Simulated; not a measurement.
System: RbBr (Fm-3m), space group Fm-3m.

```cif
data_structure
_symmetry_space_group_name_H-M 'P 1'
_symmetry_Int_Tables_number 1
_cell_length_a 4.9620
_cell_length_b 4.9620
_cell_length_c 4.9620
_cell_angle_alpha 60.000
_cell_angle_beta 60.000
_cell_angle_gamma 60.000
_cell_volume 86.39
loop_
_atom_site_label
_atom_site_type_symbol
_atom_site_fract_x
_atom_site_fract_y
_atom_site_fract_z
_atom_site_occupancy
Rb1 Rb 0.00000 0.00000 0.00000 1
Br2 Br 0.50000 0.50000 0.50000 1
```

Level of theory: DFT PBE, scalar-relativistic, plane waves, PAW. Settings: cutoff 420 eV, 8×8×8 k-mesh, fixed occupations.

The database entry behind the starting cell differs from later determinations by our own check (about 0.5 % short), so it need not match the best structure at ambient conditions.

Question: Predict the Born charge (rows field, columns displacement).

Neutrality makes the Born charges add up to zero. The most electronegative element, Br, alone carries negative charge. Mean Born charge (rows field, columns displacement): Rb1 1.16, Br2 -1.16 e.

Born charge (rows field, columns displacement) (e), principal values of the symmetric part by kind of site:

```csv
atom,atoms with these values,low,middle,high,mean
Rb1,1,1.16,1.16,1.16,1.16
Br2,1,-1.16,-1.16,-1.16,-1.16
```

In full for Br2:

```
-1.16  0.00  0.00
 0.00 -1.16  0.00
 0.00  0.00 -1.16
```

Run time: 6.1 s on 4 threads of Arm Neoverse V2, shared host (DFPT phonons, PBE, RbBr, 2 atoms, k-mesh 8×8×8, cutoff 420 eV).

[Logs are printed without paths, hosts, clocks, repeated set-up lines and the standing remarks that a program may print on its own settings, such as how far it seeks lower states.]

[Hosts, paths, dates, database ids (printed as entryN), source tags and the programs' standing remarks are cut or masked in the printed files.]
